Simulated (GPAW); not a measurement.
**InP: what the settings do to the optical spectrum**

Settings are changed, step by step, from a base run on InP. The cell comes from an older database entry, whose edges can differ from later determinations, mostly by under a per cent.

Method: DFT, LDA, plane-wave PAW (GPAW data sets), scalar-relativistic, RPA, optical limit, in GPAW 26.7.0.

The database entry behind the starting cell differs from later determinations by our own check (0.1 to 0.3 % short, probably kX units), so it need not match the best structure at ambient conditions.

## (1) Set-up

Symmetry: F-43m, No. 216, cubic system. Conventional cell: a = 5.861 Å, b = 5.861 Å, c = 5.861 Å, α = 90.00°, β = 90.00°, γ = 90.00°. Nearest to In lie 4 P at 2.54 Å. P has 4 In at 2.54 Å nearest. Farther neighbours are not listed.

Coordinates:

```cif
data_structure
_symmetry_space_group_name_H-M 'P 1'
_symmetry_Int_Tables_number 1
_cell_length_a 4.1444
_cell_length_b 4.1444
_cell_length_c 4.1444
_cell_angle_alpha 60.000
_cell_angle_beta 60.000
_cell_angle_gamma 60.000
_cell_volume 50.33
loop_
_atom_site_label
_atom_site_type_symbol
_atom_site_fract_x
_atom_site_fract_y
_atom_site_fract_z
_atom_site_occupancy
In1 In 0.00000 0.00000 0.00000 1
P2 P 0.75000 0.75000 0.75000 1
```

## (2) Ground state

First the ground state: is it a metal or has it a gap?

This step: DFT, LDA, plane-wave PAW (GPAW data sets), scalar-relativistic, ground state (GPAW 26.7.0).

File gs.py:

```python
from ase import Atoms
from ase.dft.bandgap import bandgap
from gpaw import GPAW, PW, FermiDirac

atoms = Atoms(['In', 'P'],
              cell=[[0.000000000000, 2.930500000000, 2.930500000000],
                    [2.930500000000, 0.000000000000, 2.930500000000],
                    [2.930500000000, 2.930500000000, 0.000000000000]],
              scaled_positions=[[0.000000000000, 0.000000000000, 0.000000000000],
                                [0.750000000000, 0.750000000000, 0.750000000000]],
              pbc=[True, True, True])
atoms.calc = GPAW(mode=PW(400), xc='LDA', kpts={'size': (7, 7, 7), 'gamma': True},
                  occupations=FermiDirac(0.05), maxiter=150, txt='gs.txt')
print('energy (eV)', atoms.get_potential_energy())
print('Fermi level (eV)', atoms.calc.get_fermi_level())
print('valence electrons', atoms.calc.get_number_of_electrons())
print('gap (eV)', bandgap(atoms.calc, output=None)[0])
print('direct gap (eV)', bandgap(atoms.calc, direct=True, output=None)[0])
atoms.calc.write('gs.gpw')
```

On the command line:

```bash
$ OMP_NUM_THREADS=1 python gs.py
```

Numbers of over 12 decimals in the logs are rounded to 6 here.

Log:

```text
__  _  _
 | _ |_)|_||  |
 |__||  | ||/\| - 26.7.0

Versions:
  Python: 3.12.14
  ASE:    3.29.0
  Numpy:  2.5.5
  Scipy:  1.18.1
  Libxc:  7.0.0

Input parameters:
  mode=PW(ecut=400.0),
  kpts=MonkhorstPack(size=(7, 7, 7), gamma=True),
  maxiter=150,
  occupations=Occupations(name='fermi-dirac', width=0.05, fixmagmom=False),
  xc=XC(name='LDA')

Diagonalizing LCAO Hamiltonian
Converting LCAO to pw mode

[...]
|          1 |        -9.398 |     2.000 |
|          2 |        -9.398 |     2.000 |
[...]
|         11 |         8.608 |     0.000 |
|         12 |         8.608 |     0.000 |

Gap: 0.472 eV
Transition (v -> c):
  (s=0, k=0, n=8, [0.00, 0.00, 0.00]) -> (s=0, k=0, n=9, [0.00, 0.00, 0.00])
No difference between direct/indirect transitions

--- standard output ---
energy (eV) -9.751001
Fermi level (eV) 4.941848
valence electrons 18.0
gap (eV) 0.471787
direct gap (eV) 0.471787
[key lines of the parts left out:]
Converged in 8 steps
Free energy:      -9.751027
dipole moment: (-17.011254, -17.011254, -17.011254)  # |e|*Ang
```

The job ended after 4.7 s (1 thread of Arm Neoverse V1, shared host; peak memory 0.13 GiB).

This step gave:

```
energy                 : -9.751 eV
Fermi energy           : 4.942 eV
gap on the k-mesh      : 0.4718 eV
direct gap on the mesh : 0.4718 eV
electrons              : 18
```

There is a gap, 0.47 eV on this mesh (points off the mesh can give less), so no carriers' term is needed.

## (3) Bands for the response

The response needs many more empty bands than the density does.

This step: DFT, LDA, plane-wave PAW (GPAW data sets), scalar-relativistic, bands at fixed density (GPAW 26.7.0).

File nscf.py:

```python
from ase.dft.bandgap import bandgap
from gpaw import GPAW, FermiDirac

calc = GPAW('gs.gpw').fixed_density(kpts={'size': (16, 16, 16), 'gamma': True}, nbands=41, convergence={'bands': 35},
                                    occupations=FermiDirac(0.001), txt='nscf.txt')
print('gap (eV)', bandgap(calc, output=None)[0])
print('direct gap (eV)', bandgap(calc, direct=True, output=None)[0])
print('top band over the Fermi level (eV)', min(calc.get_eigenvalues(kpt=k)[34] for k in range(len(calc.get_ibz_k_points()))) - calc.get_fermi_level())
calc.write('full.gpw', mode='all')
```

On the command line:

```bash
$ OMP_NUM_THREADS=1 python nscf.py
```

Log:

```text
Diagonalizing LCAO Hamiltonian
Converting LCAO to pw mode
convergence criteria:
- Maximum integral of absolute [eigenst]ate change: 4e-08 eV^2 / valence electron
maximum number of iterations: 150

SCF iterations
|iter     |      energy | eigst |  dens |
|iter:   1||             | +3.40 |       |
|iter:   2||             | +1.94 |       |
|iter:   3||             | +0.96 |       |
[...]
|iter:  14||             | -6.63 |       |
|iter:  15||             | -7.22 |       |
|iter:  16||             | -7.73c|       |
SCF steps: 16
  __  _  _
 | _ |_)|_||  |
 |__||  | ||/\| - 26.7.0

Versions:
  Python: 3.12.14
  ASE:    3.29.0
  Numpy:  2.5.5
  Scipy:  1.18.1
  Libxc:  7.0.0

Input parameters:
  mode=PW(ecut=400.0),
  convergence={'bands': 35},
  gpts=array([20, 20, 20]),
  kpts=MonkhorstPack(size=(16, 16, 16), gamma=True),
  maxiter=150,
  nbands=41,
  occupations=Occupations(name='fermi-dirac', width=0.001, fixmagmom=False),
  parallel={},
  xc=XC(name='LDA')

--- standard output ---
gap (eV) 0.471787
direct gap (eV) 0.471787
top band over the Fermi level (eV) 29.503343
```

Run time: 2.1 min. Hardware: 1 thread; peak memory 0.25 GiB.

## (4) Dielectric function, RPA

Local fields let the induced charge screen the field inside the cell, which as a rule lowers ε, most along directions where the density is uneven.

This step: DFT, LDA, plane-wave PAW (GPAW data sets), scalar-relativistic, RPA, optical limit (GPAW 26.7.0).

File df.py:

```python
from gpaw.response.df import DielectricFunction

df = DielectricFunction('full.gpw', frequencies={'type': 'nonlinear', 'domega0': 0.03, 'omega2': 8},
                        ecut=50,
                        eta=0.1,
                        nbands=35,
                        txt='df.txt')
for direction in ['x']:
    df.get_dielectric_function(xc='RPA', direction=direction, filename=f'df_{direction}.csv')
```

On the command line:

```bash
$ OMP_NUM_THREADS=1 python df.py
```

Log:

```text
Using integrator: PointIntegrator
NonLinearFrequencyDescriptor(from 0.000 to 49.084 eV, 463 points)
Nonperiodic BCs:  [False False False]
Using integrator: PointIntegrator
NonLinearFrequencyDescriptor(from 0.000 to 49.084 eV, 463 points)
Nonperiodic BCs:  [False False False]

Calculating chi0 body with:
    Ground state adapter containing:
    Number of spins: 1
    Number of kpoints: 4096
    Number of irreducible kpoints: 145
    Number of completely occupied states: 9
    Number of partially occupied states: 9

    Linear response parametrization:
    q_c: [0.0, 0.0, 0.0]
[...]
Calculating chi0 optical extensions with:
    Ground state adapter containing:
    Number of spins: 1
    Number of kpoints: 4096
    Number of irreducible kpoints: 145
    Number of completely occupied states: 9
    Number of partially occupied states: 9

    Linear response parametrization:
    Number of frequency points: 463
    Planewave cutoff: 50.0
    Number of bands: 35
    Number of planewaves: 51
    Broadening (eta): 0.1
Integrating chi0 head and wings.

Symmetries of q_c:
    Direct symmetries (Uq -> q): 24
    Indirect symmetries (TUq -> q): 24
In total 48 allowed symmetries.

145 groups of equivalent kpoints. 96.4599609375% reduction.

Integral kind: spectral function wings
```

Wall time 15 s (1 thread); peak memory 0.28 GiB.

This step gave:

```
electronic dielectric constant ε∞, mean over x, y and z (by symmetry where fewer were run) : 12.66
centre of weight of the strongest loss peak in the window                                  : 14.37 eV
```

The Im ε, E ∥ x has structure finer than the step of the table below, so its rows give means over 1 eV, whole bins alone (the curve runs from 0 to 29.5 eV). Peaks (eV: height): 0.5: 3.72, 2.7: 12.1, 4.2: 18.8, 5.6: 9.68.

Sum at mesh points, not converged in k; values under the direct gap are tails of Lorentzian lines. Table of Im ε, E ∥ x by photon energy; means over each step:

photon energy (eV), Im ε, E ∥ x and a bar:
```
        1        2.1 ####
        2        5.9 ############
        3        9.3 ###################
        4       14.5 ##############################
        5        9.7 ####################
        6        6.8 ##############
        7        3.9 ########
        8        2.4 #####
        9        1.7 ###
       10        1.3 ##
       11        0.8 #
       12        0.6 #
       13        0.5 #
       14        0.4 #
       15        0.3 
       16        0.4 
       17        0.4 
       18        0.3 
       19        0.3 
       20        0.3 
       21        0.2 
       22        0.2 
       23        0.2 
       24        0.2 
       25        0.2 
       26        0.2 
       27        0.2 
       28        0.1
```

## (5) Bootstrap kernel with scissors of 1.5 eV

The bootstrap kernel takes its long-range strength from the dielectric function itself, with no typed parameter.

This step: DFT, LDA, plane-wave PAW (GPAW data sets), scalar-relativistic, linear-response TDDFT with the bootstrap kernel, optical limit (GPAW 26.7.0).

df.py, as its differences from that of step 4:

```diff
@@ -6,4 +6,5 @@
                         nbands=35,
+                        eshift=1.5,
                         txt='df.txt')
 for direction in ['x']:
-    df.get_dielectric_function(xc='RPA', direction=direction, filename=f'df_{direction}.csv')
+    df.get_dielectric_function(xc='Bootstrap', direction=direction, filename=f'df_{direction}.csv')
```

On the command line:

```bash
$ OMP_NUM_THREADS=1 python df.py
```

Log:

```text
Using integrator: PointIntegrator
NonLinearFrequencyDescriptor(from 0.000 to 49.084 eV, 463 points)
Nonperiodic BCs:  [False False False]
Using integrator: PointIntegrator
NonLinearFrequencyDescriptor(from 0.000 to 49.084 eV, 463 points)
Nonperiodic BCs:  [False False False]

Calculating chi0 body with:
    Ground state adapter containing:
    Number of spins: 1
    Number of kpoints: 4096
    Number of irreducible kpoints: 145
    Number of completely occupied states: 9
    Number of partially occupied states: 9

    Linear response parametrization:
    q_c: [0.0, 0.0, 0.0]
[...]
Calculating chi0 optical extensions with:
    Ground state adapter containing:
    Number of spins: 1
    Number of kpoints: 4096
    Number of irreducible kpoints: 145
    Number of completely occupied states: 9
    Number of partially occupied states: 9

    Linear response parametrization:
    Number of frequency points: 463
    Planewave cutoff: 50.0
    Number of bands: 35
    Number of planewaves: 51
    Broadening (eta): 0.1
Integrating chi0 head and wings.

Symmetries of q_c:
    Direct symmetries (Uq -> q): 24
    Indirect symmetries (TUq -> q): 24
In total 48 allowed symmetries.

145 groups of equivalent kpoints. 96.4599609375% reduction.

Integral kind: spectral function wings
```

It took 14 s on 1 thread; peak memory 0.28 GiB.

This step gave:

```
electronic dielectric constant ε∞, mean over x, y and z (by symmetry where fewer were run) : 9.239
main peak of Im epsilon, first axis                                                        : 5.649 eV
centre of weight of the strongest loss peak in the window                                  : 16.68 eV
```

The Im ε has structure finer than the step of the table below, so its rows give means over 1 eV, whole bins alone (the curve runs from 0 to 29.5 eV). Peaks (eV: height): base run 0.5: 3.72, 2.7: 12.1, 4.2: 18.8, 5.6: 9.68; bootstrap kernel with scissors of 1.5 eV 2.0: 4.84, 4.2: 14.8, 5.7: 19.7, 7.0: 8.81.

The runs together. The Im ε by photon energy; means over each step:

```csv
photon energy (eV),base run,bootstrap kernel with scissors of 1.5 eV
1,2.06,0.155
2,5.90,1.99
3,9.27,4.41
4,14.5,11.7
5,9.73,12.1
6,6.82,13.7
7,3.86,7.30
8,2.44,4.57
9,1.69,2.65
10,1.26,1.99
11,0.808,1.38
12,0.567,0.997
13,0.498,0.660
14,0.378,0.514
15,0.301,0.463
16,0.353,0.345
17,0.363,0.306
18,0.332,0.385
19,0.316,0.341
20,0.278,0.320
21,0.237,0.320
22,0.200,0.252
23,0.185,0.225
24,0.163,0.192
25,0.187,0.175
26,0.190,0.183
27,0.161,0.192
28,0.138,0.183
```

ε∞ goes from 12.7 to 9.24 and the centre of weight of the strongest loss peak goes from 14.4 to 16.7 eV, at about the same cost with the bands' step included (this step alone took 14 s, against 15 s). Kernel and scissors change together here, so their effects are mixed.

## (6) One more variant

In this try the input is made faulty on purpose, to show what that does.

This step: DFT, LDA, plane-wave PAW (GPAW data sets), scalar-relativistic, RPA, optical limit (GPAW 26.7.0).

File df.py:

```python
from gpaw.response.df import DielectricFunction

df = DielectricFunction('full.gpw', frequencies={'type': 'nonlinear', 'domega0': 0.03, 'omega2': 8},
                        ecut=50,
                        eta=0.1,
                        nbands=35,
                        txt='df.txt')
for direction in ['w']:
    df.get_dielectric_function(xc='RPA', direction=direction, filename=f'df_{direction}.csv')
```

On the command line:

```bash
$ OMP_NUM_THREADS=1 python df.py
```

Log:

```text
Using integrator: PointIntegrator
NonLinearFrequencyDescriptor(from 0.000 to 49.084 eV, 463 points)
Nonperiodic BCs:  [False False False]
Using integrator: PointIntegrator
NonLinearFrequencyDescriptor(from 0.000 to 49.084 eV, 463 points)
Nonperiodic BCs:  [False False False]

Calculating chi0 body with:
    Ground state adapter containing:
    Number of spins: 1
    Number of kpoints: 4096
    Number of irreducible kpoints: 145
    Number of completely occupied states: 9
    Number of partially occupied states: 9

    Linear response parametrization:
    q_c: [0.0, 0.0, 0.0]
    Number of frequency points: 463
    Planewave cutoff: 50.0
    Number of bands: 35
    Number of planewaves: 51
    Broadening (eta): 0.1

Integrating chi0 body.

Symmetries of q_c:
    Direct symmetries (Uq -> q): 24
    Indirect symmetries (TUq -> q): 24
In total 48 allowed symmetries.

145 groups of equivalent kpoints. 96.4599609375% reduction.

Integral kind: spectral function

Calculating chi0 optical extensions with:
    Ground state adapter containing:
    Number of spins: 1
    Number of kpoints: 4096
    Number of irreducible kpoints: 145
    Number of completely occupied states: 9
    Number of partially occupied states: 9

    Linear response parametrization:
    Number of frequency points: 463
    Planewave cutoff: 50.0
    Number of bands: 35
    Number of planewaves: 51
    Broadening (eta): 0.1
Integrating chi0 head and wings.

Symmetries of q_c:
    Direct symmetries (Uq -> q): 24
    Indirect symmetries (TUq -> q): 24
In total 48 allowed symmetries.

145 groups of equivalent kpoints. 96.4599609375% reduction.

Integral kind: spectral function wings

--- standard output ---
[traceback left out]
KeyError: 'w'
```

Wall time 14 s (1 thread); peak memory 0.28 GiB.

The run ended with an error.

The fault put into the input: a direction that is no axis.

The base run's input doesn't have this fault.

## (7) Long-range kernel, α = 0.8 with scissors of 1.5 eV

A model kernel that shifts strength to the edge, as excitons do.

This step: DFT, LDA, plane-wave PAW (GPAW data sets), scalar-relativistic, linear-response TDDFT with the long-range kernel, α = 0.8, optical limit (GPAW 26.7.0).

File df.py:

```python
from gpaw.response.df import DielectricFunction

df = DielectricFunction('full.gpw', frequencies={'type': 'nonlinear', 'domega0': 0.03, 'omega2': 8},
                        ecut=50,
                        eta=0.1,
                        nbands=35,
                        eshift=1.5,
                        txt='df.txt')
for direction in ['x']:
    df.get_dielectric_function(xc='LR0.8', direction=direction, filename=f'df_{direction}.csv')
```

On the command line:

```bash
$ OMP_NUM_THREADS=1 python df.py
```

Log:

```text
Using integrator: PointIntegrator
NonLinearFrequencyDescriptor(from 0.000 to 49.084 eV, 463 points)
Nonperiodic BCs:  [False False False]
Using integrator: PointIntegrator
NonLinearFrequencyDescriptor(from 0.000 to 49.084 eV, 463 points)
Nonperiodic BCs:  [False False False]

Calculating chi0 body with:
    Ground state adapter containing:
    Number of spins: 1
    Number of kpoints: 4096
    Number of irreducible kpoints: 145
    Number of completely occupied states: 9
    Number of partially occupied states: 9

    Linear response parametrization:
    q_c: [0.0, 0.0, 0.0]
[...]
Calculating chi0 optical extensions with:
    Ground state adapter containing:
    Number of spins: 1
    Number of kpoints: 4096
    Number of irreducible kpoints: 145
    Number of completely occupied states: 9
    Number of partially occupied states: 9

    Linear response parametrization:
    Number of frequency points: 463
    Planewave cutoff: 50.0
    Number of bands: 35
    Number of planewaves: 51
    Broadening (eta): 0.1
Integrating chi0 head and wings.

Symmetries of q_c:
    Direct symmetries (Uq -> q): 24
    Indirect symmetries (TUq -> q): 24
In total 48 allowed symmetries.

145 groups of equivalent kpoints. 96.4599609375% reduction.

Integral kind: spectral function wings
```

Wall time 14 s (1 thread); peak memory 0.28 GiB.

This step gave:

```
electronic dielectric constant ε∞, mean over x, y and z (by symmetry where fewer were run) : 15.16
main peak of Im epsilon, first axis                                                        : 3.353 eV
centre of weight of the strongest loss peak in the window                                  : 16.38 eV
```

(Part 1 of 2 ends here.)

[Machine, clock and banner lines and Python warnings are left out of the logs.]

[Logs are printed without paths, hosts, clocks, repeated set-up lines and the standing remarks that a program may print on its own settings, such as how far it seeks lower states.]

[Hosts, paths, dates, database ids (printed as entryN), source tags and the programs' standing remarks are cut or masked in the printed files.]
